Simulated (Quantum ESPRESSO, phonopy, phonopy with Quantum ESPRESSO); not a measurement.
Records of electronic-structure calculations.

### CaF2 (Fm-3m): a volume series of phonon spectra

The structure is cubic, space group Fm-3m (No. 225). The conventional cell has a = 5.320 Å, b = 5.320 Å, c = 5.320 Å, α = 90.00°, β = 90.00°, γ = 90.00°. Nearest to Ca lie 8 F at 2.30 Å. Nearest to F lie 4 Ca at 2.30 Å. Farther neighbours and most contacts between anions are not listed.

```
Ca F
1.0
     0.00000    2.66021    2.66021
     2.66021    0.00000    2.66021
     2.66021    2.66021    0.00000
Ca F
1 2
Cartesian
  0.0000 0.0000 0.0000
  1.3301 1.3301 1.3301
  3.9903 3.9903 3.9903
```

- method: DFT LDA, scalar-relativistic, plane waves, PseudoDojo norm-conserving pseudopotentials
- program: Quantum ESPRESSO 7.5, phonopy with Quantum ESPRESSO 4.10.0 / 7.5 and phonopy 4.10.0
- settings of one run: cutoff 84 Ry, 6×6×6 k-mesh, fixed occupations, 2×2×2 supercell, supercell k mesh 3×3×3, displacement 0.02 Å
- volume expansion coefficient at 300 K: 55.54 1e-6/K
- isothermal bulk modulus at 300 K: 91.65 GPa
- C_P at 300 K: 22.41 J/mol-atom/K
- Grüneisen parameter at 300 K: 1.806
- mean mode Grüneisen parameter at 300 K: 1.73

Near room temperature CaF2 expands by 55.5 × 10⁻⁶/K in volume by LDA, with C_P = 22.4 J/(mol K) per mole of atoms and B_T = 91.7 GPa. The q-mesh is coarse, and the expansion can converge slowly with it.

Measured cost of this study's runs, whether or not they are used above (LDA, CaF2, cutoff 84 Ry), on shared hosts:

| program | run | atoms | k-mesh | supercell | hardware | runs | wall time |
| --- | --- | --- | --- | --- | --- | --- | --- |
| Quantum ESPRESSO's pw.x | SCF | 3 | 6×6×6 | – | 4 MPI ranks of Arm Neoverse V1 | 1 | 5.2 s |
| Quantum ESPRESSO's pw.x | cell relaxation | 3 | 8×8×8 | – | 4 MPI ranks of Arm Neoverse V1 | 1 | 58 s |
| Quantum ESPRESSO's pw.x | SCF | 3 | 8×8×8 | – | 4 MPI ranks of Arm Neoverse V1 | 6 | 12 to 13 s each |
| Quantum ESPRESSO's ph.x | phonons by linear response | 3 | 8×8×8 | – | 4 MPI ranks of Arm Neoverse V1 | 6 | 4.2 to 4.4 min each |
| Quantum ESPRESSO's pw.x | SCF | 24 in the unit cell | 3×3×3 | 2×2×2 | 2 MPI ranks of Arm Neoverse V1 | 7 | 9.3 to 13 min each |

Each time is that of one step. Some steps read the files of earlier runs, which need not all be listed here.

[Logs are printed without paths, hosts, clocks, repeated set-up lines and the standing remarks that a program may print on its own settings, such as how far it seeks lower states.]

[Hosts, paths, dates, database ids (printed as entryN), source tags and the programs' standing remarks are cut or masked in the printed files.]

[A step with changed settings may run another functional than the one named; its input shows which.]
